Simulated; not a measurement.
**The (110) face of fcc Au (8-atom slab): surface electronic structure**

Wanted: the bands by layer, the work function or ionisation potential, and valence spectra of the (110) face of fcc Au (8-atom slab). Spin–orbit coupling is left out of the bands unless a step names it.

Calculated with an electronic-structure code; DFT, PBEsol, plane-wave PAW, scalar-relativistic; PAW set soft_1.

## 1. The structure

The cell holds 8 atoms: 8 Au. Its edges and angles: a = 4.070 Å, b = 2.878 Å, c = 26.073 Å, α = 90.0°, β = 90.0°, γ = 90.0°. It derives from Au. How the cell was made: stoichiometric; both faces alike. Regions: L1, 1 atom (1 Au); L2, 1 atom (1 Au); L3, 1 atom (1 Au); mid, 2 atoms (2 Au); rest, 3 atoms (3 Au). Vacuum lies along c.

## 2. Relaxation

Levels and vacuum steps follow bond lengths, so the atoms are relaxed first. 2 atoms are held to stand for the bulk.

input.yaml reads:

```yaml
crystal:
  lattice:
    - [4.07, 0.0, 0.0]
    - [0.0, 2.8779245994, 0.0]
    - [0.0, 0.0, 26.072736098]
  atoms:
    - { symbol: Au, position: [1.0, 0.0, 0.693166073] }
    - { symbol: Au, position: [0.5, 0.5, 0.637975767] }
    - { symbol: Au, position: [1.0, 0.0, 0.58278546] }
    - { symbol: Au, position: [0.5, 0.5, 0.527595153] }
    - { symbol: Au, position: [1.0, 0.0, 0.472404847] }
    - { symbol: Au, position: [0.5, 0.5, 0.41721454] }
    - { symbol: Au, position: [1.0, 0.0, 0.362024233] }
    - { symbol: Au, position: [0.5, 0.5, 0.306833927] }
kpoints:
  mp_grid: { grid: [8, 10, 1] }
scf:
  occupations: { method: fermi_dirac, width: 0.05 }
  n_extra_bands: 8
hamiltonian:
  xc: pbesol
  pseudopotentials: { kind: paw, paw: { folder: soft_1 }, xc_functional: pbe }
output:
  forces: true
  write_potential: true
  volumetric_format: []
relax:
  f_tol: 0.03
  max_steps: 45
  constraints: [{ sites: [3, 4] }]
```

On the command line:

```
dft run input.yaml --threads 8 --pin off --max-ram 22528MiB --backend cpu --events-out ev --progress --plain --runs-dir out
```

Numbers of over 12 decimals in the logs are rounded to 6 here.

Output:

```text
scf.n_extra_bands = 8 over 76 filled bands (N_el = 152.0): the run solves 84 bands
Engine: dft, aarch64-unknown-linux-gnu
Pseudopotentials: kind: paw
Pseudopotential: Au, paw, valence charge 19, recommended cutoff 420 eV (normal), soft_1/Au.paw
Functional definition: PBEsol
  exchange = pbesol_x
  correlation = pbesol_c
Crystal: 8 atoms, lattice volume = 305.394 Å³
Basis set: ecut = 420 eV, 6003 PW (Γ), exchange–correlation on 60×40×360 points (8 copies of the dense FFT grid, shifted against one another)
Bands: 84, of which v1, the nominal top of the filled ones, is band 76 counted from 1 (75 counted from 0)
Symmetry: 8 space group operations
Space group: Pmmn (ITA 59), of the structure as read, at distance tolerance 6.7e-5 Å
k-points: 30 of 80
Non-local potential: Au, projectors of the file, l = 0: 3, l = 1: 2, l = 2: 2, l = 3: 1
PAW form: soft (Blöchl's): semilocal exchange-correlation on the pseudo side does not see the compensation charge
PAW frozen core: Au, regenerated for the run's functional, and the local potential with it (the file was generated under x = pbe(κ = 0.804, μ = 0.219515), c = pbe(β = 0.066725))
PAW one-centre angular grid: Au, 590 points (default); XC on 64 Gauss nodes
Initial density: superposition of atomic densities (neutral atoms: chi_scale 0, normalization atom)
Initial wavefunctions: pseudopotential atomic-orbital guess
Functional: x = pbesol(κ = 0.804, μ = 0.123457), c = pbesol(β = 0.046)
SCF iter   1: F=—  HF=-104071.262409 eV  |F-HF|=—  |Δ(HF+E_count)|=         —  Δρ=4.90e-2  dr2=9.40e0  ethr=3.10e-3  ⟨swp⟩=6.5  Hψ=9931  notcnv=0
preconditioner: auto → LDOS  [metal: Δε(μ)=0.011 eV  Ē_g=6.744 eV  σ=0.050 eV  W_gap=0.06  n_scr=68 (ndim 8)  ℏωp=19.9 eV  f_vac=0.514  D(μ)=4.01/eV (n_scr^D=12)  β→1.0]
SCF iter   2: F=—  HF=-104070.875522 eV  |F-HF|=—  |Δ(HF+E_count)|=   3.87e-1  Δρ=4.59e-2  dr2=6.92e0  ethr=3.10e-3  ⟨swp⟩=3.1  Hψ=6653  notcnv=0  defer=47
SCF iter   3: F=—  HF=-104068.824751 eV  |F-HF|=—  |Δ(HF+E_count)|=    2.05e0  Δρ=4.73e-3  dr2=9.50e-2  ethr=3.10e-3  ⟨swp⟩=2.1  Hψ=5015  notcnv=0  defer=61
SCF iter   4: F=—  HF=-104068.800402 eV  |F-HF|=—  |Δ(HF+E_count)|=   2.43e-2  Δρ=1.44e-3  dr2=1.98e-2  ethr=6.25e-5  ⟨swp⟩=3.1  Hψ=5263  notcnv=0  defer=61
SCF iter   5: F=—  HF=-104068.797109 eV  |F-HF|=—  |Δ(HF+E_count)|=   3.29e-3  Δρ=4.90e-4  dr2=6.28e-4  ethr=1.31e-5  ⟨swp⟩=2.0  Hψ=3847  notcnv=0  defer=61
SCF iter   6: F=—  HF=-104068.797289 eV  |F-HF|=—  |Δ(HF+E_count)|=   1.80e-4  Δρ=1.14e-4  dr2=6.03e-5  ethr=4.13e-7  ⟨swp⟩=2.2  Hψ=3912  notcnv=0  defer=61
SCF iter   7: F=-104068.797291 eV  HF=-104068.797291 eV  |F-HF|=7.37e-8  |Δ(HF+E_count)|=   1.73e-6  Δρ=3.63e-5  dr2=4.21e-6  ethr=1.48e-8  ⟨swp⟩=13.0  Hψ=25844  notcnv=0
SCF 1 converged in 7 iterations: F = -104068.797291 eV  dr2 = 4.21e-6
  greatest PAW one-centre occupation: 1.000 electrons in one spin orbital (limit 2), on the Au atom at site 6 (counted from 0), in its partial waves of l = 0
relax step   1: F+E_penalty+E_count = -104068.79729067 eV  Δ(F+E_penalty+E_count) = +0.000e0 eV  max|allowed force component| = 6.019e-1 eV/Å  Δτ_max = 0.0000 Å  (7 SCF iters, dr2 threshold 2.25e-5 eV, accepted)
Initial density: handed on by an earlier stage of this run
Initial wavefunctions: those handed on with the density
iter 1 solved again at ethr=8.09e-5 eV; its pass at ethr=3.10e-3 eV (dr2=1.23e-1 eV) is discarded
SCF iter   1: F=—  HF=-104068.895511 eV  |F-HF|=—  |Δ(HF+E_count)|=         —  Δρ=5.44e-3  dr2=1.16e-1  ethr=8.09e-5  ⟨swp⟩=2.1  Hψ=10528  notcnv=0  defer=51
preconditioner: auto → LDOS  [metal: Δε(μ)=0.068 eV  Ē_g=7.189 eV  σ=0.050 eV  W_gap=0.30  n_scr=68 (ndim 8)  ℏωp=19.9 eV  f_vac=0.516  D(μ)=2.92/eV (n_scr^D=10)  β→1.0]
SCF iter   2: F=—  HF=-104068.899038 eV  |F-HF|=—  |Δ(HF+E_count)|=   3.53e-3  Δρ=3.91e-3  dr2=8.33e-2  ethr=7.64e-5  ⟨swp⟩=2.2  Hψ=4236  notcnv=0  defer=51
SCF iter   3: F=—  HF=-104068.875418 eV  |F-HF|=—  |Δ(HF+E_count)|=   2.36e-2  Δρ=6.63e-4  dr2=1.89e-3  ethr=5.48e-5  ⟨swp⟩=2.0  Hψ=4054  notcnv=0  defer=51
SCF iter   4: F=—  HF=-104068.875056 eV  |F-HF|=—  |Δ(HF+E_count)|=   3.62e-4  Δρ=1.76e-4  dr2=2.48e-4  ethr=1.24e-6  ⟨swp⟩=2.9  Hψ=4598  notcnv=0  defer=53
SCF iter   5: F=-104068.875016 eV  HF=-104068.875018 eV  |F-HF|=1.94e-6  |Δ(HF+E_count)|=   3.82e-5  Δρ=3.76e-5  dr2=8.28e-6  ethr=1.49e-8  ⟨swp⟩=11.7  Hψ=24651  notcnv=0
SCF 2 converged in 5 iterations: F = -104068.875016 eV  dr2 = 8.28e-6
  greatest PAW one-centre occupation: 1.000 electrons in one spin orbital (limit 2), on the Au atom at site 4 (counted from 0), in its partial waves of l = 0
relax step   2: F+E_penalty+E_count = -104068.87501585 eV  Δ(F+E_penalty+E_count) = -7.773e-2 eV  max|allowed force component| = 2.332e-1 eV/Å  Δτ_max = 0.1356 Å  (5 SCF iters, dr2 threshold 2.26e-5 eV, accepted)
SCF iter   1: F=—  HF=-104068.891087 eV  |F-HF|=—  |Δ(HF+E_count)|=         —  Δρ=1.57e-3  dr2=1.23e-2  ethr=6.11e-5  ⟨swp⟩=4.4  Hψ=6099  notcnv=0  defer=52
preconditioner: auto → LDOS  [metal: Δε(μ)=0.062 eV  Ē_g=7.184 eV  σ=0.050 eV  W_gap=0.29  n_scr=68 (ndim 8)  ℏωp=19.9 eV  f_vac=0.516  D(μ)=3.43/eV (n_scr^D=10)  β→1.0]
SCF iter   2: F=—  HF=-104068.891394 eV  |F-HF|=—  |Δ(HF+E_count)|=   3.07e-4  Δρ=1.14e-3  dr2=7.94e-3  ethr=8.11e-6  ⟨swp⟩=2.3  Hψ=4827  notcnv=0  defer=53
SCF iter   3: F=—  HF=-104068.889231 eV  |F-HF|=—  |Δ(HF+E_count)|=   2.16e-3  Δρ=1.91e-4  dr2=2.21e-4  ethr=5.22e-6  ⟨swp⟩=2.0  Hψ=3823  notcnv=0  defer=53
SCF iter   4: F=—  HF=-104068.889237 eV  |F-HF|=—  |Δ(HF+E_count)|=   6.13e-6  Δρ=5.53e-5  dr2=2.86e-5  ethr=1.46e-7  ⟨swp⟩=3.0  Hψ=4999  notcnv=0  defer=53
SCF iter   5: F=-104068.889233 eV  HF=-104068.889234 eV  |F-HF|=6.00e-7  |Δ(HF+E_count)|=   2.82e-6  Δρ=1.50e-5  dr2=1.71e-6  ethr=2.24e-9  ⟨swp⟩=10.9  Hψ=23213  notcnv=0
SCF 3 converged in 5 iterations: F = -104068.889233 eV  dr2 = 1.71e-6
relax step   3: F+E_penalty+E_count = -104068.88923326 eV  Δ(F+E_penalty+E_count) = -1.422e-2 eV  max|allowed force component| = 4.360e-2 eV/Å  Δτ_max = 0.0373 Å  (5 SCF iters, dr2 threshold 3.40e-6 eV, accepted)
SCF iter   1: F=—  HF=-104068.889426 eV  |F-HF|=—  |Δ(HF+E_count)|=         —  Δρ=1.80e-4  dr2=1.54e-4  ethr=1.22e-6  ⟨swp⟩=3.0  Hψ=5321  notcnv=0  defer=53
preconditioner: auto → LDOS  [metal: Δε(μ)=0.064 eV  Ē_g=7.184 eV  σ=0.050 eV  W_gap=0.30  n_scr=68 (ndim 8)  ℏωp=19.9 eV  f_vac=0.516  D(μ)=3.37/eV (n_scr^D=10)  β→1.0]
SCF iter   2: F=—  HF=-104068.889438 eV  |F-HF|=—  |Δ(HF+E_count)|=   1.18e-5  Δρ=1.07e-4  dr2=8.65e-5  ethr=1.01e-7  ⟨swp⟩=2.8  Hψ=5169  notcnv=0  defer=53
SCF iter   3: F=—  HF=-104068.889448 eV  |F-HF|=—  |Δ(HF+E_count)|=   1.02e-5  Δρ=3.06e-5  dr2=7.07e-6  ethr=5.69e-8  ⟨swp⟩=2.4  Hψ=4140  notcnv=0  defer=53
SCF iter   4: F=—  HF=-104068.889447 eV  |F-HF|=—  |Δ(HF+E_count)|=   1.41e-6  Δρ=6.21e-6  dr2=3.64e-7  ethr=4.65e-9  ⟨swp⟩=2.7  Hψ=4441  notcnv=0  defer=53
SCF iter   5: F=-104068.889447 eV  HF=-104068.889447 eV  |F-HF|=1.05e-8  |Δ(HF+E_count)|=   7.70e-9  Δρ=1.62e-6  dr2=2.77e-8  ethr=6.58e-11  ⟨swp⟩=10.9  Hψ=19336  notcnv=0
SCF 4 converged in 5 iterations: F = -104068.889447 eV  dr2 = 2.77e-8
relax step   4: F+E_penalty+E_count = -104068.88944659 eV  Δ(F+E_penalty+E_count) = -2.133e-4 eV  max|allowed force component| = 9.283e-3 eV/Å  Δτ_max = 0.0055 Å  (5 SCF iters, accepted)
NSCF: frozen V_eff on 30 k-points
the band table was solved once a step of the walk had ended and its energy, with any forces and stress, was formed, with the checks that follow a solve (12104 applications of the Hamiltonian). They found nothing against the state; the energy, forces and stress were not computed again (output.eigenvalues in the input reference)
WARN: The output density's exchange-correlation potential varies sharply where the density is thin. Do not read a vacuum level from v_tot or v_xc, or from such a field of the output density. On a cell that repeats whose density bears no net charge and no dipole along the vacuum's axis use v_es (v_loc + v_h of the components); under efield.dipole_correction with no amplitude use v_es + v_field, which holds any externa [...]
SCF converged after 5 iterations
Free energy (F): -104068.889447 eV
Harris-Foulkes:  -104068.889447 eV  (|F-HF|=1.05e-8)
Internal energy: -104068.862103 eV  (E = F + TS)
E sigma→0 (E₀):  -104068.875775 eV
Entropy (-TS):   -0.027343 eV (-3.418 meV/atom)
Fermi energy:    6.243541 eV
--- Per-component energies (eV) ---
  E_band       = -3810.544591
  E_kinetic    = 4621.948563
  E_local      = -257237.167756  (includes V_loc(G=0)·N_el)
  E_nonlocal   = 813.073322
  E_hartree    = 126631.568968
  E_xc         = -1708.982382
  E_vxc        = -2083.133950  (∫ρ·V_xc dr)
  E_paw        = -76724.470965  (= ΣΔE_a)
  E_vpaw       = -3188.370312  (= ΣTr[D̂ρ^β])
  E_aug_tail   = 0.013019  (compensation charges beyond the density's cutoff)
  E_ewald      = 99532.678912
  E_core_change = 2.476216  (= ΣΔE_core)
  E_smearing   = -0.027343  (= −TS)
  E_closure    = 0.000000  (closes the sum)
  Σ components = -104068.889447   (vs F -104068.889447, Δ=0.00e0)
--- Forces (eV/Å), atoms counted from 1 ---
  atom   1  Au     0.00000000     0.00000000     0.00202980
  atom   2  Au     0.00000000     0.00000000     0.00476709
  atom   3  Au     0.00000000     0.00000000    -0.00928294
  atom   4  Au     0.00000000     0.00000000     0.14905236
  atom   5  Au     0.00000000     0.00000000    -0.14905236
  atom   6  Au     0.00000000     0.00000000     0.00928294
  atom   7  Au     0.00000000     0.00000000    -0.00476709
  atom   8  Au     0.00000000     0.00000000    -0.00202980
  max |Σ_I F_I| component: 7.81e-18 eV/Å
--- Band table (eV; the first three rows and the last of 30) ---
  k-point 0: bands = [... 72 lower, 4.3070, 4.6734, 4.7321, 4.7522, 5.7808, 7.4986, 8.0637, 9.5528, ... 4 higher]
  k-point 1: bands = [... 72 lower, 4.3987, 4.4894, 4.7414, 4.7976, 5.9440, 7.7275, 8.7919, 9.7684, ... 4 higher]
  k-point 2: bands = [... 72 lower, 4.3314, 4.6688, 4.6978, 4.9447, 6.4107, 8.3384, 10.3166, 10.3788, ... 4 higher]
  k-point 29: bands = [... 72 lower, 6.1300, 6.1300, 7.8294, 7.8294, 9.4091, 9.4091, 9.5513, 9.5513, ... 4 higher]
--- Relaxed structure (4 steps of the walk, 4 accepted, 0 SCFs on fresh bases) ---
  F+E_penalty+E_count = -104068.88944659 eV   max|allowed force component| = 9.283e-3 eV/Å
  atoms:
    - { symbol: Au, position: [1.0, 0, 0.690285] }
    - { symbol: Au, position: [0.5, 0.5, 0.641682] }
    - { symbol: Au, position: [1.0, 0.0, 0.582074] }
    - { symbol: Au, position: [0.5, 0.5, 0.527595] }
    - { symbol: Au, position: [1.0, 0.0, 0.472405] }
    - { symbol: Au, position: [0.5, 0.5, 0.417926] }
    - { symbol: Au, position: [1.0, 0.0, 0.358318] }
    - { symbol: Au, position: [0.5, 0.5, 0.309715] }
```

Wall time 22 s (8 threads of Arm Neoverse V1, shared host); peak memory 1.5 GiB; 2.8 min of CPU time.

Step by step:

| step | energy less that of the first step (eV) | largest force component (eV/Å) |
| --- | --- | --- |
| 1 | 0.0000 | 0.6019 |
| 2 | -0.0777 | 0.2332 |
| 3 | -0.0919 | 0.0436 |
| 4 | -0.0922 | 0.0093 |

Forces are held to the 8 operations that the run works with; a distortion that breaks them can't arise in this run.

The atoms that moved most (Å):

| atom | dx | dy | dz | length |
| --- | --- | --- | --- | --- |
| Au7 | 0.000 | 0.000 | -0.097 | 0.097 |
| Au2 | 0.000 | 0.000 | 0.097 | 0.097 |
| Au8 | 0.000 | 0.000 | 0.075 | 0.075 |
| Au1 | 0.000 | 0.000 | -0.075 | 0.075 |
| Au6 | 0.000 | 0.000 | 0.019 | 0.019 |
| Au3 | 0.000 | 0.000 | -0.019 | 0.019 |

This step gave:

| Quantity | Value |
| --- | --- |
| free energy | -104068.8894 eV |
| energy at zero smearing | -104068.8758 eV |
| smearing term TS | 0.02734 eV |
| Fermi energy | 6.244 eV |
| symmetry operations | 8 |
| work function, upper face | 5.069 eV |
| work function, lower face | 5.069 eV |

The relaxation ends 12 meV an atom lower, with a largest force component of 0.0093 eV/Å on the free atoms.

(Continued in part 2 of 2.)

[Logs are printed without paths, hosts, clocks, repeated set-up lines and the standing remarks that a program may print on its own settings, such as how far it seeks lower states.]

[Hosts, paths, dates, database ids (printed as entryN), source tags and the programs' standing remarks are cut or masked in the printed files.]

[Maps of the electrostatic potential energy from the program leave out the sawtooth potential of an applied field or a dipole correction, so their vacuum need not be flat; work functions include it.]
